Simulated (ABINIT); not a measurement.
## Zero-point renormalisation of the gap of BeTe by perturbation theory

Wanted: Fan–Migdal and Debye–Waller terms at the band edges of BeTe, and their convergence with the wavevector mesh.

Method: DFT LDA, scalar-relativistic, plane waves, PseudoDojo norm-conserving pseudopotentials, in ABINIT 10.8.3.

This is a report of a sequence of runs, with most program output left out.

### Step 1. The starting structure

The structure is hexagonal, space group P6_3mc (No. 186). Conventional cell: a = 3.997 Å, b = 3.997 Å, c = 6.587 Å, α = 90.00°, β = 90.00°, γ = 120.00°. Nearest to Be lie 4 Te at 2.45 to 2.46 Å. Te has 4 Be at 2.45 to 2.46 Å nearest. Farther neighbours and most contacts between anions are not listed.

### Step 2. Relaxing the structure

Band edges move by tens of meV for each per cent of volume, so cell and ions are relaxed before anything is read from the bands.

relax.abi reads:

```
# relaxation
ionmov 2
optcell 2
ecutsm 0.5
dilatmx 1.08
ntime 40
tolmxf 2.0d-06
tolvrs 1.0d-14
prtwf 0
prtden 0
chksymtnons 0

# basis, mesh and filling
ecut 44.0
ngkpt 6 6 4
nshiftk 1
shiftk 0.0 0.0 0.0
istwfk *1
occopt 1
nband 20
nstep 100
diemac 9.0
prtebands 0
prtgsr 0

# cell and atoms
acell 3*1.0 Angstrom
rprim 
    3.99663755 0.0 0.0
    -1.99831878 3.46118965 0.0
    0.0 0.0 6.586771
ntypat 2
znucl 4 52
natom 4
typat 1 1 2 2
xred 
    0.66666667 0.33333333 0.500433
    0.33333333 0.66666667 0.000433
    0.66666667 0.33333333 0.874568
    0.33333333 0.66666667 0.374568
pp_dirpath "./pseudo"
pseudos "Be.upf, Te.upf"
```

Command:

```bash
$ OMP_NUM_THREADS=1 mpirun -n 8 abinit relax.abi > relax.log
```

Elapsed: 4.5 min, on 8 MPI ranks of Arm Neoverse V2, shared host; peak memory 0.13 GiB; 36 min of CPU time.

The steps of the relaxation:

```
step  energy less that of the first step (eV)  largest force (eV/Å)  volume (Å³)
   1                                   0.0000                0.0046        91.12
   2                                  -0.0184                0.0063        90.17
   3                                  -0.0589                0.0143        85.47
   4                                  -0.0592                0.0123        85.82
   5                                  -0.0592                0.0111        85.80
   6                                  -0.0592                0.0015        85.77
   7                                  -0.0593                0.0010        85.78
   8                                  -0.0593                0.0013        85.79
   9                                  -0.0593                0.0009        85.80
  10                                  -0.0593                0.0002        85.80
  11                                  -0.0593                0.0000        85.80
  12                                  -0.0593                0.0000        85.80
```

```
conventional cell, symmetrised  before  after  change
                         a (Å)   3.997  3.915  -2.0 %
                         b (Å)   3.997  3.915  -2.0 %
                         c (Å)   6.587  6.463  -1.9 %
              volume (Å³/atom)   22.78  21.45  -5.8 %
```

The relaxed structure:

```xyz
4
Lattice="3.9151 0.0000 0.0000 -1.9575 3.3906 0.0000 0.0000 0.0000 6.4633" Properties=species:S:1:pos:R:3 pbc="T T T"
Be    1.9575    1.1302    3.2363
Be    0.0000    2.2604    0.0047
Te    1.9575    1.1302    5.6507
Te    0.0000    2.2604    2.4191
```

This step gave:

- free energy: -6448.4554 eV
- volume per atom: 21.45 Å³
- pressure: -7.65e-5 GPa

The cell shrank by 5.8 % in volume.

### Step 3. Ground state

The ground state, with its potential written out for the Sternheimer part of the self-energy.

gs.abi reads:

```
# ground state
tolvrs 1.0d-16
prtden 1
prtwf 1

# basis, mesh and filling
ecut 44.0
ngkpt 6 6 4
nshiftk 1
shiftk 0.0 0.0 0.0
istwfk *1
occopt 1
nband 20
nstep 100
diemac 9.0
prtebands 0
prtgsr 0

# cell and atoms
acell 3*1.0 Angstrom
rprim 
    3.915070707 0.0 0.0
    -1.957535356 3.390550689 0.0
    0.0 0.0 6.463300441
ntypat 2
znucl 4 52
natom 4
typat 1 1 2 2
xred 
    0.6666666667 0.3333333333 0.500724133
    0.3333333333 0.6666666667 0.000724133
    0.6666666667 0.3333333333 0.874276867
    0.3333333333 0.6666666667 0.374276867
pp_dirpath "./pseudo"
pseudos "Be.upf, Te.upf"

prtpot 1
```

Command:

```bash
$ OMP_NUM_THREADS=1 mpirun -n 8 abinit gs.abi > gs.log
```

Elapsed: 20 s, on 8 MPI ranks; peak memory 0.11 GiB; 2.7 min of CPU time.

This step gave:

```yaml
free_energy: -6448.4555 eV
pressure: -0.01686 GPa
```

The run ends at a pressure of -0.02 GPa.

### Step 4. Phonons and first-order potentials

Phonons and first-order potentials on the 3×3×2 mesh, with the field response for the long-range dipole terms.

dfpt.abi reads:

```
ndtset 7

# common to the responses
getwfk_filepath "gso_WFK"
nqpt 1
kptopt 3
rfphon 1
rfatpol 1 4
rfdir 1 1 1
tolvrs 1.0d-08
prtpot 1
prtwf 0
prepgkk 0

# d/dk
qpt1 0.0 0.0 0.0
kptopt1 2
rfphon1 0
rfelfd1 2
iscf1 -3
tolvrs1 0.0
tolwfr1 1.0d-18
prtwf1 1
prtpot1 0

# zone centre: displacements and field
qpt2 0.0 0.0 0.0
kptopt2 2
rfelfd2 3
getddk2 1

# the other wavevectors
qpt3 0.3333333333 0.0 0.0
qpt4 0.3333333333 0.3333333333 0.0
qpt5 0.0 0.0 0.5
qpt6 0.3333333333 0.0 0.5
qpt7 0.3333333333 0.3333333333 0.5
getwfq_filepath3 "gso_WFK"
getwfq_filepath4 "gso_WFK"
getwfq_filepath5 "gso_WFK"
getwfq_filepath6 "gso_WFK"
getwfq_filepath7 "gso_WFK"

# basis, mesh and filling
ecut 44.0
ngkpt 6 6 4
nshiftk 1
shiftk 0.0 0.0 0.0
istwfk *1
occopt 1
nband 20
nstep 100
diemac 9.0
prtebands 0
prtgsr 0

# cell and atoms
acell 3*1.0 Angstrom
rprim 
    3.915070707 0.0 0.0
    -1.957535356 3.390550689 0.0
    0.0 0.0 6.463300441
ntypat 2
znucl 4 52
natom 4
typat 1 1 2 2
xred 
    0.6666666667 0.3333333333 0.500724133
    0.3333333333 0.6666666667 0.000724133
    0.6666666667 0.3333333333 0.874276867
    0.3333333333 0.6666666667 0.374276867
pp_dirpath "./pseudo"
pseudos "Be.upf, Te.upf"
```

Command:

```bash
$ OMP_NUM_THREADS=1 mpirun -n 8 abinit dfpt.abi > dfpt.log
```

Run time: 35 min. Hardware: 8 MPI ranks; peak memory 0.32 GiB; 4.6 h of CPU time.

ε∞:

```
7.81 0.00 0.00
0.00 7.81 0.00
0.00 0.00 7.54
```

The principal values of the ε∞ are 7.54, 7.81 and 7.81.

### Step 5. Bands for the sum, k-mesh 3×3×2

The sum over wavevectors needs wavefunctions at k + q, with a few empty bands.

nscf3_30.abi reads:

```
# bands on the mesh of the sum
iscf -2
getden_filepath "gso_DEN"
tolwfr 1.0d-16
nbdbuf 4
prtwf 1

# basis, mesh and filling
ecut 44.0
ngkpt 3 3 2
nshiftk 1
shiftk 0.0 0.0 0.0
istwfk *1
occopt 1
nband 34
nstep 100
diemac 9.0
prtebands 0
prtgsr 0

# cell and atoms
acell 3*1.0 Angstrom
rprim 
    3.915070707 0.0 0.0
    -1.957535356 3.390550689 0.0
    0.0 0.0 6.463300441
ntypat 2
znucl 4 52
natom 4
typat 1 1 2 2
xred 
    0.6666666667 0.3333333333 0.500724133
    0.3333333333 0.6666666667 0.000724133
    0.6666666667 0.3333333333 0.874276867
    0.3333333333 0.6666666667 0.374276867
pp_dirpath "./pseudo"
pseudos "Be.upf, Te.upf"
```

Command:

```bash
$ OMP_NUM_THREADS=1 mpirun -n 8 abinit nscf3_30.abi > nscf3_30.log
```

Elapsed: 7.7 s, on 8 MPI ranks; peak memory 0.08 GiB; 61 s of CPU time.

Numbers from this step:

- gap on the mesh of this run: 2.084 eV

### Step 6. Self-energy, k-mesh 3×3×2, fine mesh 3×3×2

The Fan–Migdal and Debye–Waller terms at the band edges. High empty bands enter by the Sternheimer equation, and the divergence of polar coupling at the zone centre is integrated analytically.

eph_q3.abi reads:

```
# electron-phonon self-energy
optdriver 7
eph_task 4
getddb_filepath "merged_DDB"
getdvdb_filepath "merged_DVDB"
getwfk_filepath "nscf3_30o_WFK"
getpot_filepath "gso_POT"
ddb_ngqpt 3 3 2
eph_ngqpt_fine 3 3 2
eph_stern 1
eph_intmeth 1
zcut 0.01 eV
tmesh 0.0 100.0 9
gw_qprange 0
symsigma 1
eph_frohl_ntheta 12
nfreqsp 241
freqspmax 2.4 eV
prtphdos 0
mixprec 1
boxcutmin 1.1
tolwfr 1.0d-14

# basis, mesh and filling
ecut 44.0
ngkpt 3 3 2
nshiftk 1
shiftk 0.0 0.0 0.0
istwfk *1
occopt 1
nband 30
nstep 100
diemac 9.0
prtebands 0
prtgsr 0

# cell and atoms
acell 3*1.0 Angstrom
rprim 
    3.915070707 0.0 0.0
    -1.957535356 3.390550689 0.0
    0.0 0.0 6.463300441
ntypat 2
znucl 4 52
natom 4
typat 1 1 2 2
xred 
    0.6666666667 0.3333333333 0.500724133
    0.3333333333 0.6666666667 0.000724133
    0.6666666667 0.3333333333 0.874276867
    0.3333333333 0.6666666667 0.374276867
pp_dirpath "./pseudo"
pseudos "Be.upf, Te.upf"
```

mrgddb.in reads:

```
merged_DDB
merged
6
dfpto_DS2_DDB
dfpto_DS3_DDB
dfpto_DS4_DDB
dfpto_DS5_DDB
dfpto_DS6_DDB
dfpto_DS7_DDB
```

mrgdv.in reads:

```
merged_DVDB
merged
28
dfpto_DS2_POT1
dfpto_DS2_POT3
dfpto_DS2_POT7
dfpto_DS2_POT9
dfpto_DS3_POT1
dfpto_DS3_POT2
dfpto_DS3_POT3
dfpto_DS3_POT7
dfpto_DS3_POT8
dfpto_DS3_POT9
dfpto_DS4_POT1
dfpto_DS4_POT3
dfpto_DS4_POT7
dfpto_DS4_POT9
dfpto_DS5_POT1
dfpto_DS5_POT3
dfpto_DS5_POT7
dfpto_DS5_POT9
dfpto_DS6_POT1
dfpto_DS6_POT2
dfpto_DS6_POT3
dfpto_DS6_POT7
dfpto_DS6_POT8
dfpto_DS6_POT9
dfpto_DS7_POT1
dfpto_DS7_POT3
dfpto_DS7_POT7
dfpto_DS7_POT9
```

Command:

```bash
$ OMP_NUM_THREADS=1 mpirun -n 8 abinit eph_q3.abi > eph_q3.log
```

Run time: 7.4 s. Hardware: 8 MPI ranks; peak memory 0.12 GiB.

Bands 1 to 20 are filled; E_QP and Z are left blank where the level sits near a pole and the linearised equation fails. Self energy, by row:

```
T (K)      k1      k2  k3  band  E_KS (eV)  E_QP (eV)  E_QP - E_KS (eV)  Re Sigma(E_KS) (eV)  Im Sigma(E_KS) (eV)      Z  Fan-Migdal (eV)  Debye-Waller (eV)
    0       0       0   0    19      4.488      4.517             0.028                0.042                    0  0.675            0.016              0.026
    0       0       0   0    20      4.488      4.517             0.028                0.042                    0  0.675            0.016              0.026
    0       0       0   0    21      7.341      7.307            -0.034               -0.039               -0.001  0.862           -1.427              1.388
  300       0       0   0    19      4.488      4.525             0.037                0.052               -0.001  0.703           -0.195              0.247
  300       0       0   0    20      4.488      4.525             0.037                0.052               -0.001  0.703           -0.195              0.247
  300       0       0   0    21      7.341      7.296            -0.045               -0.056               -0.002    0.8           -3.348              3.292
  600       0       0   0    19      4.488      4.535             0.046                0.074               -0.001  0.629           -0.432              0.506
  600       0       0   0    20      4.488      4.535             0.046                0.074               -0.001  0.629           -0.432              0.506
  600       0       0   0    21      7.341       7.28             -0.06               -0.085               -0.004  0.708           -6.127              6.042
    0  0.3333  0.3333   0    20      1.387      1.402             0.015                0.021               -0.005  0.704            0.031              -0.01
    0  0.3333  0.3333   0    21      6.573      6.519            -0.054               -0.078               -0.003  0.688           -0.264              0.186
  300  0.3333  0.3333   0    20      1.387          -                 -                0.036               -0.017      -           -0.061              0.098
  300  0.3333  0.3333   0    21      6.573      6.514            -0.059               -0.101               -0.007  0.583           -1.112              1.011
  600  0.3333  0.3333   0    20      1.387          -                 -                0.055               -0.036      -           -0.159              0.214
  600  0.3333  0.3333   0    21      6.573          -                 -               -0.151               -0.012      -           -2.169              2.018
```

Non-adiabatic Allen-Heine-Cardona theory, fixed cell. Table of shift of the fundamental gap, on the mass shell by temperature:

```
temperature (K)  shift of the fundamental gap, on the mass shell (meV)
              0                                                   -120
            100                                                   -123
            200                                                   -135
            300                                                   -153
            400                                                   -175
            500                                                   -200
            600                                                   -225
            700                                                   -252
            800                                                   -279
```

### Step 7. Self-energy, k-mesh 6×6×4, fine mesh 6×6×4

A denser mesh for the sum, with the potentials interpolated from the coarse one.

eph_q6.abi, as its differences from eph_q3.abi of step 6:

```diff
@@ -5,6 +5,6 @@
 getdvdb_filepath "merged_DVDB"
-getwfk_filepath "nscf3_30o_WFK"
+getwfk_filepath "nscf6_30o_WFK"
 getpot_filepath "gso_POT"
 ddb_ngqpt 3 3 2
-eph_ngqpt_fine 3 3 2
+eph_ngqpt_fine 6 6 4
 eph_stern 1
@@ -25,3 +25,3 @@
 ecut 44.0
-ngkpt 3 3 2
+ngkpt 6 6 4
 nshiftk 1
```

Command:

```bash
$ OMP_NUM_THREADS=1 mpirun -n 8 abinit eph_q6.abi > eph_q6.log
```

Run time: 18 s. Hardware: 8 MPI ranks; peak memory 0.15 GiB; 2.3 min of CPU time.

Bands 1 to 20 are filled; E_QP and Z are left blank where the level sits near a pole and the linearised equation fails. Self energy, by row:

```
T (K)      k1      k2  k3  band  E_KS (eV)  E_QP (eV)  E_QP - E_KS (eV)  Re Sigma(E_KS) (eV)  Im Sigma(E_KS) (eV)      Z  Fan-Migdal (eV)  Debye-Waller (eV)
    0       0       0   0    19      4.488       4.52             0.031                0.034                    0   0.91            0.006              0.028
    0       0       0   0    20      4.488       4.52             0.031                0.034                    0   0.91            0.006              0.028
    0       0       0   0    21      7.341          -                 -               -0.135               -0.054      -           -1.547              1.412
  300       0       0   0    19      4.488      4.545             0.056                0.064               -0.001  0.876           -0.209              0.274
  300       0       0   0    20      4.488      4.545             0.056                0.064               -0.001  0.876           -0.209              0.274
  300       0       0   0    21      7.341          -                 -                -0.24               -0.241      -           -3.767              3.527
  600       0       0   0    19      4.488      4.577             0.089                 0.11               -0.002  0.806           -0.449              0.559
  600       0       0   0    20      4.488      4.577             0.089                 0.11               -0.002  0.806           -0.449              0.559
  600       0       0   0    21      7.341          -                 -                -0.39               -0.466      -             -6.9              6.511
    0  0.3333  0.3333   0    20      1.387      1.403             0.017                0.025               -0.005  0.675            0.033             -0.008
    0  0.3333  0.3333   0    21      6.573      6.515            -0.058               -0.067               -0.001  0.866           -0.265              0.198
  300  0.3333  0.3333   0    20      1.387          -                 -                0.084               -0.029      -           -0.031              0.115
  300  0.3333  0.3333   0    21      6.573      6.487            -0.086               -0.116               -0.005  0.741           -1.243              1.126
  600  0.3333  0.3333   0    20      1.387          -                 -                0.156               -0.064      -           -0.092              0.248
  600  0.3333  0.3333   0    21      6.573      6.455            -0.118               -0.197               -0.009  0.596           -2.445              2.248
```

Non-adiabatic Allen-Heine-Cardona theory, fixed cell. Shift of the fundamental gap, on the mass shell against temperature:

```
temperature (K)  shift of the fundamental gap, on the mass shell (meV)
              0                                                   -101
            100                                                   -115
            200                                                   -144
            300                                                   -180
            400                                                   -221
            500                                                   -263
            600                                                   -307
            700                                                   -352
            800                                                   -396
```

On the mass shell the zero-point shift moves by +19 meV from the mesh before.

### Step 8. The electron–phonon self-energy, k-mesh 9×9×6, fine mesh 9×9×6

eph_q9.abi, as its differences from eph_q6.abi of step 7:

```diff
@@ -5,6 +5,6 @@
 getdvdb_filepath "merged_DVDB"
-getwfk_filepath "nscf6_30o_WFK"
+getwfk_filepath "nscf9_30o_WFK"
 getpot_filepath "gso_POT"
 ddb_ngqpt 3 3 2
-eph_ngqpt_fine 6 6 4
+eph_ngqpt_fine 9 9 6
 eph_stern 1
@@ -25,3 +25,3 @@
 ecut 44.0
-ngkpt 6 6 4
+ngkpt 9 9 6
 nshiftk 1
```

Command:

```bash
$ OMP_NUM_THREADS=1 mpirun -n 8 abinit eph_q9.abi > eph_q9.log
```

Run time: 38 s. Hardware: 8 MPI ranks; peak memory 0.2 GiB; 5 min of CPU time.

Bands 1 to 20 are filled; E_QP and Z are left blank where the level sits near a pole and the linearised equation fails. Self energy, by row:

```
T (K)      k1      k2  k3  band  E_KS (eV)  E_QP (eV)  E_QP - E_KS (eV)  Re Sigma(E_KS) (eV)  Im Sigma(E_KS) (eV)      Z  Fan-Migdal (eV)  Debye-Waller (eV)
    0       0       0   0    19      4.488      4.519              0.03                0.032               -0.001  0.936            0.003              0.029
    0       0       0   0    20      4.488      4.519              0.03                0.032               -0.001  0.936            0.003              0.029
    0       0       0   0    21      7.341      7.298            -0.042                -0.07               -0.008  0.601           -1.489              1.418
  300       0       0   0    19      4.488      4.547             0.058                0.067               -0.001  0.872           -0.218              0.285
  300       0       0   0    20      4.488      4.547             0.058                0.067               -0.001  0.872           -0.218              0.285
  300       0       0   0    21      7.341          -                 -               -0.229               -0.026      -           -3.862              3.633
  600       0       0   0    19      4.488      4.581             0.092                0.118               -0.003  0.778           -0.463              0.581
  600       0       0   0    20      4.488      4.581             0.092                0.118               -0.003  0.778           -0.463              0.581
  600       0       0   0    21      7.341          -                 -               -0.435               -0.054      -           -7.157              6.721
    0  0.3333  0.3333   0    20      1.387      1.385            -0.002               -0.004               -0.019  0.565            0.004             -0.008
    0  0.3333  0.3333   0    21      6.573      6.517            -0.056               -0.062               -0.001  0.915           -0.262              0.201
  300  0.3333  0.3333   0    20      1.387          -                 -               -0.013               -0.046      -           -0.133              0.121
  300  0.3333  0.3333   0    21      6.573      6.478            -0.095               -0.111               -0.003  0.854           -1.282              1.171
  600  0.3333  0.3333   0    20      1.387          -                 -               -0.028               -0.084      -           -0.288              0.259
  600  0.3333  0.3333   0    21      6.573      6.421            -0.152               -0.191               -0.008  0.793           -2.529              2.338
```

Non-adiabatic Allen-Heine-Cardona theory, fixed cell. Shift of the fundamental gap, on the mass shell against temperature:

```
temperature (K)  shift of the fundamental gap, on the mass shell (meV)
              0                                                    -94
            100                                                   -109
            200                                                   -140
            300                                                   -178
            400                                                   -221
            500                                                   -265
            600                                                   -309
            700                                                   -356
            800                                                   -402
```

On the mass shell the zero-point shift moves by +7 meV from the mesh before.

[end of part 1 of 2]

[Launcher and loader lines and one remark on files are left out of these logs.]

[Logs are printed without paths, hosts, clocks, repeated set-up lines and the standing remarks that a program may print on its own settings, such as how far it seeks lower states.]

[Hosts, paths, dates, database ids (printed as entryN), source tags and the programs' standing remarks are cut or masked in the printed files.]
